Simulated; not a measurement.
```json
{"subject": "Be2C (Fm-3m): phonons and vibrational spectra", "lattice_ang": [[0.0, 2.1639, 2.1639], [2.1639, 0.0, 2.1639], [2.1639, 2.1639, 0.0]], "atoms": [["Be", 0.25, 0.25, 0.25], ["Be", 0.75, 0.75, 0.75], ["C", 0.0, 0.0, 0.0]], "method": "DFT PBE, scalar-relativistic, plane waves, PAW; PAW set soft_1", "program": "unnamed code", "settings_of_one_run": "cutoff 420 eV, 12×12×12 k-mesh, 4×4×4 q-mesh, fixed occupations, PAW set soft 1", "cost": "5 runs, 71 s in all on 4 threads of Arm Neoverse V2, shared host (the runs of this entry)", "notes": "The database entry behind the starting cell differs from later determinations by our own check (0.1 to 0.3 % short, probably kX units). The program’s warnings: phonon interpolation lacks quadrupole term. The program warns that the interpolation holds no quadrupole term, so branches close to Γ can be off in this crystal. With the macroscopic field of the longitudinal modes the top of the zone-centre spectrum lies at 928 cm⁻¹, against 696 cm⁻¹ without it. These are harmonic frequencies at zero temperature: anharmonic shifts, linewidths and thermal expansion are left out.", "results": {"space_group_after_relaxation_within_0p01_a": "Fm-3m", "volume_per_atom": "6.75 Å³", "gap_on_the_k_mesh": "1.17 eV", "highest_optical_mode_at_the_zone_centre_no_lo_to_term": "696 cm⁻¹", "top_of_the_zone_centre_spectrum_with_the_field": "928 cm⁻¹", "lowest_optical_zone_centre_mode": "635 cm⁻¹", "mean_high_frequency_dielectric_constant": "6.97", "mean_static_dielectric_constant": "14.9", "largest_born_charge_third_of_the_trace": "-3.08 e", "lowest_mode_on_the_q_mesh_acoustic_modes_at_gamma_apart": "289 cm⁻¹", "highest_frequency_on_the_path_or_at_a_solved_wavevector": "961 cm⁻¹", "zero_point_energy_per_atom": "114 meV", "heat_capacity_at_300_k": "12.9 J/(mol atoms K)", "vibrational_entropy_at_300_k": "6.62 J/(mol atoms K)", "debye_temperature_second_moment": "1177 K", "imaginary_modes_on_the_4x4x4_q_mesh": "none"}}
```

[Logs are printed without paths, hosts, clocks, repeated set-up lines and the standing remarks that a program may print on its own settings, such as how far it seeks lower states.]

[Hosts, paths, dates, database ids (printed as entryN), source tags and the programs' standing remarks are cut or masked in the printed files.]
